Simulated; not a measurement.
**The hydrogen interstitial H_i (bond centre, by F) in KAsF6 (R-3) at charge +1**

Wanted: the geometry of H_i (bond centre, by F) at charge +1 in KAsF6 (R-3), and the states that it brings. We take a cell of 64 host atoms with 1 H put in.

Calculated with an electronic-structure code; plane-wave PAW DFT, PBEsol and LDA; relaxation and single points of a defect supercell at fixed charge in a uniform background.

## (1) The structure

The cell holds 65 atoms: 8 K, 8 As, 48 F and 1 H. Cell: a = 9.871 Å, b = 9.871 Å, c = 9.871 Å, α = 98.2°, β = 98.2°, γ = 98.2°. It derives from KAsF6 (space group R-3). Nearest the centre at fractional (0.442, 0.431, 0.520): H65 at 0.00 Å, F14 at 0.86 Å, As58 at 0.89 Å, F23 at 1.94 Å, F32 at 1.96 Å, F37 at 1.96 Å, F43 at 1.99 Å, F52 at 2.64 Å. The cell carries charge +1.

Screening for the image-charge correction: ε∞ = (1.98, 1.98, 2.03), ε0 = (8.00, 8.00, 5.61), from a response run on this crystal (DFPT, PBEsol) at that run's own cell.

The cell's shortest repeat is 9.9 Å.

## (2) Relaxing the atoms, PBEsol

Each atom starts 0.05 Å or so off its site in a random direction. Forces are taken at one point at (¼, ¼, ¼). The cell holds 1 electron fewer than the neutral one, with a uniform background that keeps it neutral on the whole.

Input file qp1.relax/input.yaml:

```yaml
crystal:
  lattice:
    - [7.45954646, 4.30677116, 4.82164647]
    - [-7.45954646, 4.30677116, 4.82164647]
    - [0.0, -8.61354232, 4.82164647]
  atoms:
    - { symbol: K, position: [0.25, 0.25, 0.25] }
    - { symbol: As, position: [0.0, 0.0, 0.0] }
    - { symbol: F, position: [0.13879414, 0.46220658, 0.11197573] }
    - { symbol: F, position: [0.11197573, 0.13879414, 0.46220658] }
    - { symbol: F, position: [0.03779342, 0.38802427, 0.36120586] }
    - { symbol: F, position: [0.38802427, 0.36120586, 0.03779342] }
    - { symbol: F, position: [0.36120586, 0.03779342, 0.38802427] }
    - { symbol: F, position: [0.46220658, 0.11197573, 0.13879414] }
    - { symbol: K, position: [0.25, 0.25, 0.75] }
    - { symbol: As, position: [0.0, 0.0, 0.5] }
    - { symbol: F, position: [0.13879414, 0.46220658, 0.61197573] }
    - { symbol: F, position: [0.11197573, 0.13879414, 0.96220658] }
    - { symbol: F, position: [0.03779342, 0.38802427, 0.86120586] }
    - { symbol: F, position: [0.38802427, 0.36120586, 0.53779342] }
    - { symbol: F, position: [0.36120586, 0.03779342, 0.88802427] }
    - { symbol: F, position: [0.46220658, 0.11197573, 0.63879414] }
    - { symbol: K, position: [0.25, 0.75, 0.25] }
    - { symbol: As, position: [0.0, 0.5, 0.0] }
    - { symbol: F, position: [0.13879414, 0.96220658, 0.11197573] }
    - { symbol: F, position: [0.11197573, 0.63879414, 0.46220658] }
    - { symbol: F, position: [0.03779342, 0.88802427, 0.36120586] }
    - { symbol: F, position: [0.38802427, 0.86120586, 0.03779342] }
    - { symbol: F, position: [0.36120586, 0.53779342, 0.38802427] }
    - { symbol: F, position: [0.46220658, 0.61197573, 0.13879414] }
    - { symbol: K, position: [0.25, 0.75, 0.75] }
    - { symbol: As, position: [0.0, 0.5, 0.5] }
    - { symbol: F, position: [0.13879414, 0.96220658, 0.61197573] }
    - { symbol: F, position: [0.11197573, 0.63879414, 0.96220658] }
    - { symbol: F, position: [0.03779342, 0.88802427, 0.86120586] }
    - { symbol: F, position: [0.38802427, 0.86120586, 0.53779342] }
    - { symbol: F, position: [0.36120586, 0.53779342, 0.88802427] }
    - { symbol: F, position: [0.46220658, 0.61197573, 0.63879414] }
    - { symbol: K, position: [0.75, 0.25, 0.25] }
    - { symbol: As, position: [0.5, 0.0, 0.0] }
    - { symbol: F, position: [0.63879414, 0.46220658, 0.11197573] }
    - { symbol: F, position: [0.61197573, 0.13879414, 0.46220658] }
    - { symbol: F, position: [0.53779342, 0.38802427, 0.36120586] }
    - { symbol: F, position: [0.88802427, 0.36120586, 0.03779342] }
    - { symbol: F, position: [0.86120586, 0.03779342, 0.38802427] }
    - { symbol: F, position: [0.96220658, 0.11197573, 0.13879414] }
    - { symbol: K, position: [0.75, 0.25, 0.75] }
    - { symbol: As, position: [0.5, 0.0, 0.5] }
    - { symbol: F, position: [0.63879414, 0.46220658, 0.61197573] }
    - { symbol: F, position: [0.61197573, 0.13879414, 0.96220658] }
    - { symbol: F, position: [0.53779342, 0.38802427, 0.86120586] }
    - { symbol: F, position: [0.88802427, 0.36120586, 0.53779342] }
    - { symbol: F, position: [0.86120586, 0.03779342, 0.88802427] }
    - { symbol: F, position: [0.96220658, 0.11197573, 0.63879414] }
    - { symbol: K, position: [0.75, 0.75, 0.25] }
    - { symbol: As, position: [0.5, 0.5, 0.0] }
    - { symbol: F, position: [0.63879414, 0.96220658, 0.11197573] }
    - { symbol: F, position: [0.61197573, 0.63879414, 0.46220658] }
    - { symbol: F, position: [0.53779342, 0.88802427, 0.36120586] }
    - { symbol: F, position: [0.88802427, 0.86120586, 0.03779342] }
    - { symbol: F, position: [0.86120586, 0.53779342, 0.38802427] }
    - { symbol: F, position: [0.96220658, 0.61197573, 0.13879414] }
    - { symbol: K, position: [0.75, 0.75, 0.75] }
    - { symbol: As, position: [0.5, 0.5, 0.5] }
    - { symbol: F, position: [0.63879414, 0.96220658, 0.61197573] }
    - { symbol: F, position: [0.61197573, 0.63879414, 0.96220658] }
    - { symbol: F, position: [0.53779342, 0.88802427, 0.86120586] }
    - { symbol: F, position: [0.88802427, 0.86120586, 0.53779342] }
    - { symbol: F, position: [0.86120586, 0.53779342, 0.88802427] }
    - { symbol: F, position: [0.96220658, 0.61197573, 0.63879414] }
    - { symbol: H, position: [0.442025, 0.430776, 0.519555] }
  host:
    repeats: [2, 2, 2]
    atoms:
      - { symbol: K, position: [0.5, 0.5, 0.5] }
      - { symbol: As, position: [0.0, 0.0, 0.0] }
      # ... 6 more atoms of the perfect host
total_charge: 1
basis:
  ecutwfc: 420
  xc_grid: 2
hamiltonian:
  xc: pbesol
kpoints:
  mp_grid: { grid: [1, 1, 1], shift: [0.25, 0.25, 0.25] }
scf:
  occupations: { method: fixed }
  max_iter: 100
output:
  forces: true
  charged_corrections:
    epsilon: [1.98, 1.98, 2.03]
    static_epsilon: [8.0, 8.0, 5.61]
    defect_position: [0.442025, 0.430776, 0.519555]
relax:
  f_tol: 0.02
  max_steps: 80
  random_displacement: { amplitude: 0.05, seed: 1428 }
checkpoint:
  write: "../qp1.relax.run"
  compress: false
  write_wavefunctions: true
  write_every: 100000
```

Launch:

```
$ dft run input.yaml --threads 4 --pin off --max-ram 7536MiB --backend cpu --events-out ev --progress --plain --runs-dir out
```

Numbers of over 12 decimals in the logs are rounded to 6 here.

What it wrote:

```text
[... repeated set-up lines and file paths are left out, and long positions are rounded to six places ...]
Engine: dft, aarch64-unknown-linux-gnu
Pseudopotentials: kind: paw
Pseudopotential: K, paw, valence charge 9, recommended cutoff 420 eV (normal), K.paw
Pseudopotential: As, paw, valence charge 15, recommended cutoff 420 eV (normal), As.paw
Pseudopotential: F, paw, valence charge 7, recommended cutoff 420 eV (normal), F.paw
Pseudopotential: H, paw, valence charge 1, recommended cutoff 420 eV (normal), H.paw
Functional definition: PBEsol
  exchange = pbesol_x
  correlation = pbesol_c
Crystal: 65 atoms, lattice volume = 929.417 Å³
Basis set: ecut = 420 eV, 18215 PW (Γ), exchange–correlation on 144×144×144 points (8 copies of the dense FFT grid, shifted against one another)
Bands: 329, of which v1, the nominal top of the filled ones, is band 264 counted from 1 (263 counted from 0)
Symmetry: 1 space group operations
k-points: 1
Non-local potential: K, projectors of the file, l = 0: 3, l = 1: 2, l = 2: 2
Non-local potential: As, projectors of the file, l = 0: 2, l = 1: 2, l = 2: 3, l = 3: 1
Non-local potential: F, projectors of the file, l = 0: 2, l = 1: 2, l = 2: 1
Non-local potential: H, projectors of the file, l = 0: 2, l = 1: 1
PAW form: soft (Blöchl's): semilocal exchange-correlation on the pseudo side does not see the compensation charge
PAW frozen core: K, regenerated for the run's functional, and the local potential with it (the file was generated under x = pbe(κ = 0.804, μ = 0.219515), c = pbe(β = 0.066725))
PAW frozen core: As, regenerated for the run's functional, and the local potential with it (the file was generated under x = pbe(κ = 0.804, μ = 0.219515), c = pbe(β = 0.066725))
PAW frozen core: F, regenerated for the run's functional, and the local potential with it (the file was generated under x = pbe(κ = 0.804, μ = 0.219515), c = pbe(β = 0.066725))
PAW one-centre angular grid: K, 110 points (default); XC on 64 Gauss nodes
PAW one-centre angular grid: As, 590 points (default); XC on 64 Gauss nodes
PAW one-centre angular grid: F, 110 points (default); XC on 64 Gauss nodes
PAW one-centre angular grid: H, 110 points (default); XC on 64 Gauss nodes
Initial density: superposition of atomic densities (neutral atoms scaled as one to the charged cell's electrons: chi_scale 0, normalization atom), corrected by the library's trained network
Initial wavefunctions: pseudopotential atomic-orbital guess
Functional: x = pbesol(κ = 0.804, μ = 0.123457), c = pbesol(β = 0.046)
SCF iter   1: F=—  HF=-89073.064921 eV  |F-HF|=—  |Δ(HF+E_count)|=         —  Δρ=1.41e-2  dr2=1.88e0  ethr=1.77e-3  ⟨swp⟩=4.0  Hψ=1245  notcnv=0  defer=58
preconditioner: auto → Resta (q_TF=auto, 2.483 Å⁻¹)  ε∞=2.9  [insulator: Δε(μ)=2.228 eV  Ē_g=18.701 eV  n_scr=230 (ndim 8)  ℏωp=25.8 eV  f_vac=0.210  ε∞_Penn≈2.9]
SCF iter   2: F=—  HF=-89072.500804 eV  |F-HF|=—  |Δ(HF+E_count)|=   5.64e-1  Δρ=4.84e-3  dr2=3.68e-1  ethr=3.55e-4  ⟨swp⟩=3.0  Hψ=579  notcnv=0  defer=63
SCF iter   3: F=—  HF=-89072.370969 eV  |F-HF|=—  |Δ(HF+E_count)|=   1.30e-1  Δρ=2.30e-3  dr2=1.25e-1  ethr=6.97e-5  ⟨swp⟩=2.0  Hψ=559  notcnv=0  defer=63
SCF iter   4: F=—  HF=-89072.314384 eV  |F-HF|=—  |Δ(HF+E_count)|=   5.66e-2  Δρ=1.56e-3  dr2=2.29e-2  ethr=2.37e-5  ⟨swp⟩=3.0  Hψ=540  notcnv=0  defer=63
SCF iter   5: F=—  HF=-89072.307812 eV  |F-HF|=—  |Δ(HF+E_count)|=   6.57e-3  Δρ=7.53e-4  dr2=4.32e-3  ethr=4.35e-6  ⟨swp⟩=3.0  Hψ=619  notcnv=0  defer=63
SCF iter   6: F=—  HF=-89072.307639 eV  |F-HF|=—  |Δ(HF+E_count)|=   1.74e-4  Δρ=1.89e-4  dr2=3.05e-4  ethr=8.19e-7  ⟨swp⟩=3.0  Hψ=539  notcnv=0  defer=57
SCF iter   7: F=—  HF=-89072.307667 eV  |F-HF|=—  |Δ(HF+E_count)|=   2.80e-5  Δρ=7.89e-5  dr2=3.78e-5  ethr=5.78e-8  ⟨swp⟩=2.0  Hψ=538  notcnv=0  defer=61
SCF iter   8: F=—  HF=-89072.307699 eV  |F-HF|=—  |Δ(HF+E_count)|=   3.23e-5  Δρ=5.32e-5  dr2=1.71e-5  ethr=1.89e-9  ⟨swp⟩=4.0  Hψ=1032  notcnv=0
SCF iter   9: F=-89072.307700 eV  HF=-89072.307699 eV  |F-HF|=1.07e-6  |Δ(HF+E_count)|=   1.03e-7  Δρ=1.29e-5  dr2=1.14e-6  ethr=1.89e-9  ⟨swp⟩=4.0  Hψ=998  notcnv=0
SCF 1 converged in 9 iterations: F = -89072.307700 eV  dr2 = 1.14e-6
  greatest PAW one-centre occupation: 1.000 electrons in one spin orbital (limit 2), on the As atom at site 1 (counted from 0), in its partial waves of l = 2
relax step   1: F+E_penalty+E_count = -89072.30769980 eV  Δ(F+E_penalty+E_count) = +0.000e0 eV  max|allowed force component| = 6.349e1 eV/Å  Δτ_max = 0.0000 Å  (9 SCF iters, dr2 threshold 1.00e-5 eV, accepted)
[... the SCF cycles and remarks between the steps are left out from here to the last step ...]
relax step   2: F+E_penalty+E_count = -89086.65205780 eV  Δ(F+E_penalty+E_count) = -1.434e1 eV  max|allowed force component| = 2.109e1 eV/Å  Δτ_max = 0.1930 Å  (7 SCF iters, dr2 threshold 1.00e-4 eV, accepted)
relax step   3: F+E_penalty+E_count = -89091.29710429 eV  Δ(F+E_penalty+E_count) = -4.645e0 eV  max|allowed force component| = 8.819e0 eV/Å  Δτ_max = 0.1948 Å  (7 SCF iters, dr2 threshold 1.00e-4 eV, accepted)
relax step   4: F+E_penalty+E_count = -89093.33589322 eV  Δ(F+E_penalty+E_count) = -2.039e0 eV  max|allowed force component| = 3.123e0 eV/Å  Δτ_max = 0.1927 Å  (7 SCF iters, dr2 threshold 1.00e-4 eV, accepted)
relax step   5: F+E_penalty+E_count = -89094.06002924 eV  Δ(F+E_penalty+E_count) = -7.241e-1 eV  max|allowed force component| = 2.163e0 eV/Å  Δτ_max = 0.1938 Å  (6 SCF iters, dr2 threshold 1.00e-4 eV, accepted)
relax step   6: F+E_penalty+E_count = -89094.33411584 eV  Δ(F+E_penalty+E_count) = -2.741e-1 eV  max|allowed force component| = 1.903e0 eV/Å  Δτ_max = 0.2000 Å  (6 SCF iters, dr2 threshold 1.00e-4 eV, accepted)
relax step   7: F+E_penalty+E_count = -89094.54155447 eV  Δ(F+E_penalty+E_count) = -2.074e-1 eV  max|allowed force component| = 1.983e0 eV/Å  Δτ_max = 0.2000 Å  (6 SCF iters, dr2 threshold 1.00e-4 eV, accepted)
relax step   8: F+E_penalty+E_count = -89094.80011567 eV  Δ(F+E_penalty+E_count) = -2.586e-1 eV  max|allowed force component| = 1.825e0 eV/Å  Δτ_max = 0.1948 Å  (5 SCF iters, dr2 threshold 1.00e-4 eV, accepted)
relax step   9: F+E_penalty+E_count = -89095.11490607 eV  Δ(F+E_penalty+E_count) = -3.148e-1 eV  max|allowed force component| = 1.184e0 eV/Å  Δτ_max = 0.2000 Å  (6 SCF iters, dr2 threshold 1.00e-4 eV, accepted)
relax step  10: F+E_penalty+E_count = -89095.35337316 eV  Δ(F+E_penalty+E_count) = -2.385e-1 eV  max|allowed force component| = 1.199e0 eV/Å  Δτ_max = 0.1973 Å  (6 SCF iters, dr2 threshold 1.00e-4 eV, accepted)
relax step  11: F+E_penalty+E_count = -89095.54286190 eV  Δ(F+E_penalty+E_count) = -1.895e-1 eV  max|allowed force component| = 8.156e-1 eV/Å  Δτ_max = 0.2000 Å  (6 SCF iters, dr2 threshold 1.00e-4 eV, accepted)
relax step  12: F+E_penalty+E_count = -89095.71458683 eV  Δ(F+E_penalty+E_count) = -1.717e-1 eV  max|allowed force component| = 1.438e0 eV/Å  Δτ_max = 0.1943 Å  (6 SCF iters, dr2 threshold 1.00e-4 eV, accepted)
relax step  13: F+E_penalty+E_count = -89095.92777161 eV  Δ(F+E_penalty+E_count) = -2.132e-1 eV  max|allowed force component| = 4.962e-1 eV/Å  Δτ_max = 0.2000 Å  (7 SCF iters, dr2 threshold 1.00e-4 eV, accepted)
relax step  14: F+E_penalty+E_count = -89096.01113980 eV  Δ(F+E_penalty+E_count) = -8.337e-2 eV  max|allowed force component| = 5.980e-1 eV/Å  Δτ_max = 0.1548 Å  (7 SCF iters, dr2 threshold 2.93e-5 eV, accepted)
relax step  15: F+E_penalty+E_count = -89096.03455012 eV  Δ(F+E_penalty+E_count) = -2.341e-2 eV  max|allowed force component| = 5.335e-1 eV/Å  Δτ_max = 0.0916 Å  (7 SCF iters, dr2 threshold 4.26e-5 eV, accepted)
relax step  16: F+E_penalty+E_count = -89095.92463492 eV  Δ(F+E_penalty+E_count) = +1.099e-1 eV  max|allowed force component| = 8.158e-1 eV/Å  Δτ_max = 0.1967 Å  (7 SCF iters, dr2 threshold 1.00e-4 eV, rejected (line search))
relax step  17: F+E_penalty+E_count = -89096.06697404 eV  Δ(F+E_penalty+E_count) = -3.242e-2 eV  max|allowed force component| = 6.922e-2 eV/Å  Δτ_max = 0.0961 Å  (9 SCF iters, accepted)
relax step  18: F+E_penalty+E_count = -89096.07004972 eV  Δ(F+E_penalty+E_count) = -3.076e-3 eV  max|allowed force component| = 3.014e-2 eV/Å  Δτ_max = 0.0336 Å  (8 SCF iters, accepted)
relax step  19: F+E_penalty+E_count = -89096.07079424 eV  Δ(F+E_penalty+E_count) = -7.445e-4 eV  max|allowed force component| = 5.161e-3 eV/Å  Δτ_max = 0.0202 Å  (7 SCF iters, accepted)
SCF iter   1: F=—  HF=-89096.072545 eV  |F-HF|=—  |Δ(HF+E_count)|=         —  Δρ=2.80e-3  dr2=1.43e-2  ethr=2.94e-5  ⟨swp⟩=5.0  Hψ=671  notcnv=0  defer=63
SCF iter   2: F=—  HF=-89096.070446 eV  |F-HF|=—  |Δ(HF+E_count)|=   2.10e-3  Δρ=1.32e-3  dr2=2.90e-3  ethr=2.70e-6  ⟨swp⟩=2.0  Hψ=617  notcnv=0  defer=63
SCF iter   3: F=—  HF=-89096.070503 eV  |F-HF|=—  |Δ(HF+E_count)|=   5.72e-5  Δρ=1.86e-4  dr2=1.52e-4  ethr=5.49e-7  ⟨swp⟩=2.0  Hψ=538  notcnv=0  defer=57
SCF iter   4: F=—  HF=-89096.070494 eV  |F-HF|=—  |Δ(HF+E_count)|=   8.67e-6  Δρ=8.94e-5  dr2=4.54e-5  ethr=2.87e-8  ⟨swp⟩=2.0  Hψ=535  notcnv=0  defer=57
SCF iter   5: F=—  HF=-89096.071137 eV  |F-HF|=—  |Δ(HF+E_count)|=   6.43e-4  Δρ=2.31e-5  dr2=4.17e-6  ethr=8.59e-9  ⟨swp⟩=2.0  Hψ=475  notcnv=0  defer=57
SCF iter   6: F=—  HF=-89096.071138 eV  |F-HF|=—  |Δ(HF+E_count)|=   8.40e-7  Δρ=1.40e-5  dr2=1.34e-6  ethr=7.89e-10  ⟨swp⟩=2.0  Hψ=488  notcnv=0  defer=57
SCF iter   7: F=-89096.071138 eV  HF=-89096.071138 eV  |F-HF|=2.48e-8  |Δ(HF+E_count)|=   8.65e-8  Δρ=2.82e-6  dr2=8.83e-8  ethr=1.89e-11  ⟨swp⟩=4.0  Hψ=1354  notcnv=0
SCF 20 converged in 7 iterations: F = -89096.071138 eV  dr2 = 8.83e-8
relax step  20: F+E_penalty+E_count = -89096.07113810 eV  Δ(F+E_penalty+E_count) = -3.439e-4 eV  max|allowed force component| = 1.174e-2 eV/Å  Δτ_max = 0.0283 Å  (7 SCF iters, accepted)
NSCF: frozen V_eff on 1 k-points
the band table was solved once a step of the walk had ended and its energy, with any forces and stress, was formed, with the checks that follow a solve (1355 applications of the Hamiltonian). They found nothing against the state; [...]
SCF converged after 7 iterations
Free energy (F): -89096.071138 eV
Harris-Foulkes:  -89096.071138 eV  (|F-HF|=2.48e-8)
Internal energy: -89096.071138 eV  (E = F + TS)
E sigma→0 (E₀):  -89096.071138 eV
Fermi energy:    0.592755 eV
--- Per-component energies (eV) ---
  E_band       = -6010.794946
  E_kinetic    = 12749.107239
  E_local      = -59391.693505  (includes V_loc(G=0)·N_el)
  E_nonlocal   = -1629.309089
  E_hartree    = 25354.694694
  E_xc         = -5442.820640
  E_vxc        = -6776.896804  (∫ρ·V_xc dr)
  E_paw        = -29810.371971  (= ΣΔE_a)
  E_vpaw       = -1671.489354  (= ΣTr[D̂ρ^β])
  E_aug_tail   = 0.096783  (compensation charges beyond the density's cutoff)
  E_ewald      = -30936.406405
  E_core_change = 10.631757  (= ΣΔE_core)
  E_smearing   = -0.000000  (= −TS)
  E_closure    = 0.000000  (closes the sum)
  E_deformation_potential = 11.032869  (in the stress; not in F)
  Σ components = -89096.071138   (vs F -89096.071138, Δ=0.00e0)
--- Forces (eV/Å), atoms counted from 1 ---
  atom   1  K     -0.00097122     0.00045281    -0.00010906
  atom   2  As    -0.00097406     0.00173398     0.00068119
  [... 8 atoms left out ...]
  atom  11  F      0.00002542     0.00127033    -0.00135674
  [... 2 atoms left out ...]
  atom  14  F     -0.00721114     0.00054632     0.00196458
  [... 8 atoms left out ...]
  atom  23  F      0.00161206    -0.00050598     0.00424120
  [... 8 atoms left out ...]
  atom  32  F      0.00213198     0.00354689    -0.00288396
  [... 4 atoms left out ...]
  atom  37  F     -0.00088967    -0.00308368     0.00494540
  [... 5 atoms left out ...]
  atom  43  F     -0.00098887     0.00199861    -0.00343209
  [... 8 atoms left out ...]
  atom  52  F      0.00017922    -0.00277764    -0.00209688
  [... 5 atoms left out ...]
  atom  58  As    -0.00145729    -0.00207323    -0.00217619
  [... 6 atoms left out ...]
  atom  65  H     -0.00133538     0.00171991    -0.00257872
  max |Σ_I F_I| component: 2.60e-4 eV/Å
--- Charged-cell corrections in eV (Makov–Payne, q = +1.000 e, ε = [8.000, 8.000, 5.610]) ---
  F (periodic)     = -89096.071138  (uncorrected; the corrections below are reported, never added to it)
  E_corr1          = +0.294588  (monopole, q²α_M/2ε̄L, of the cell on which ε is isotropic)
  F Makov-Payne    = -89095.776550  (F + E_corr1; no measured alignment; for a localised charge, not one spread in a band: unchecked)
  no potential alignment in this run, which stands beside a crystal: run the host's input off dft write-host-input, and read the two finished runs by dft place-levels (neither reads a slab, a wire or a sheet, whose cell leaves a vacuum)
--- Band table (eV) ---
  k-point 0: bands = ["-35.2145", "-35.2106", "-35.1686", "-35.1651", [... 321 left out ...] "13.4190", "13.4730", "13.4968", "13.5222"]
--- Relaxed structure (20 steps of the walk, 19 accepted, 0 SCFs on fresh bases) ---
  F+E_penalty+E_count = -89096.07113810 eV   max|allowed force component| = 1.174e-2 eV/Å
  atoms:
    - { symbol: K, position: [0.234065, 0.256269, 0.231044] }
    - { symbol: As, position: [-0.004400, 0.000518, 0.001845] }
    [... 8 atoms left out ...]
    - { symbol: F, position: [0.147507, 0.458659, 0.603575] }
    [... 2 atoms left out ...]
    - { symbol: F, position: [0.426437, 0.334415, 0.516798] }
    [... 8 atoms left out ...]
    - { symbol: F, position: [0.364337, 0.518561, 0.380653] }
    [... 8 atoms left out ...]
    - { symbol: F, position: [0.455792, 0.587141, 0.628650] }
    [... 4 atoms left out ...]
    - { symbol: F, position: [0.568511, 0.412601, 0.349218] }
    [... 5 atoms left out ...]
    - { symbol: F, position: [0.659371, 0.481947, 0.598030] }
    [... 8 atoms left out ...]
    - { symbol: F, position: [0.604403, 0.666451, 0.458055] }
    [... 5 atoms left out ...]
    - { symbol: As, position: [0.517807, 0.511880, 0.486727] }
    [... 6 atoms left out ...]
    - { symbol: H, position: [0.499007, 0.253539, 0.501880] }
```

Run time: 8.3 min. Hardware: 4 threads of Arm Neoverse N1, shared host; peak memory 2 GiB.

Step by step:

| step | energy less that of the first step (eV) | largest force component (eV/Å) |
| --- | --- | --- |
| 1 | 0.0000 | 63.4856 |
| 2 | -14.3444 | 21.0928 |
| 3 | -18.9894 | 8.8192 |
| 4 | -21.0282 | 3.1227 |
| 5 | -21.7523 | 2.1626 |
| 6 | -22.0264 | 1.9025 |
| 7 | -22.2339 | 1.9833 |
| 8 | -22.4924 | 1.8254 |
| 9 | -22.8072 | 1.1838 |
| 10 | -23.0457 | 1.1987 |
| 11 | -23.2352 | 0.8156 |
| 12 | -23.4069 | 1.4383 |
| 13 | -23.6201 | 0.4962 |
| 14 | -23.7034 | 0.5980 |
| 15 | -23.7268 | 0.5335 |
| 16 | -23.6169 | 0.8158 |
| 17 | -23.7593 | 0.0692 |
| 18 | -23.7623 | 0.0301 |
| 19 | -23.7631 | 0.0052 |
| 20 | -23.7634 | 0.0117 |

Relaxation step 16 was tried and not accepted.

The atoms that moved most (Å, from the sites as typed, ahead of the random displacement, the mean shift of all atoms taken out):

| atom | dx | dy | dz | length |
| --- | --- | --- | --- | --- |
| H65 | 1.748 | -0.361 | -0.665 | 1.905 |
| F36 | -0.556 | -0.234 | 0.087 | 0.609 |
| F14 | 0.487 | 0.236 | -0.045 | 0.543 |
| F16 | -0.113 | -0.342 | -0.202 | 0.413 |
| F37 | 0.047 | 0.346 | 0.209 | 0.407 |
| F43 | 0.007 | 0.298 | 0.127 | 0.324 |
| F53 | -0.203 | 0.069 | 0.241 | 0.323 |
| F52 | -0.262 | 0.127 | 0.077 | 0.301 |

The largest force component ends at 0.0117 eV/Å, within the tolerance of 0.02 eV/Å. The energy fell by 23.76 eV, counted from the randomly displaced start.

Neighbours of H65 at the end:

| atom | distance (Å) |
| --- | --- |
| F36 | 1.152 |
| F14 | 1.154 |
| F37 | 2.422 |
| F16 | 2.423 |
| F43 | 2.538 |
| F7 | 2.544 |
| As58 | 2.558 |
| As42 | 2.560 |

Among the atoms that came to bonding distance: F36–H65 1.15 Å (from 3.55).

(Part 1 of 2 ends here.)

[Logs are printed without paths, hosts, clocks, repeated set-up lines and the standing remarks that a program may print on its own settings, such as how far it seeks lower states.]

[Hosts, paths, dates, database ids (printed as entryN), source tags and the programs' standing remarks are cut or masked in the printed files.]

[A defect's name tells the site on which it was built; relaxed atoms can leave that site.]

[For some hosts the program warned that the k-mesh of the response run may be too coarse for force constants and the static dielectric constant; such warnings are not shown here.]
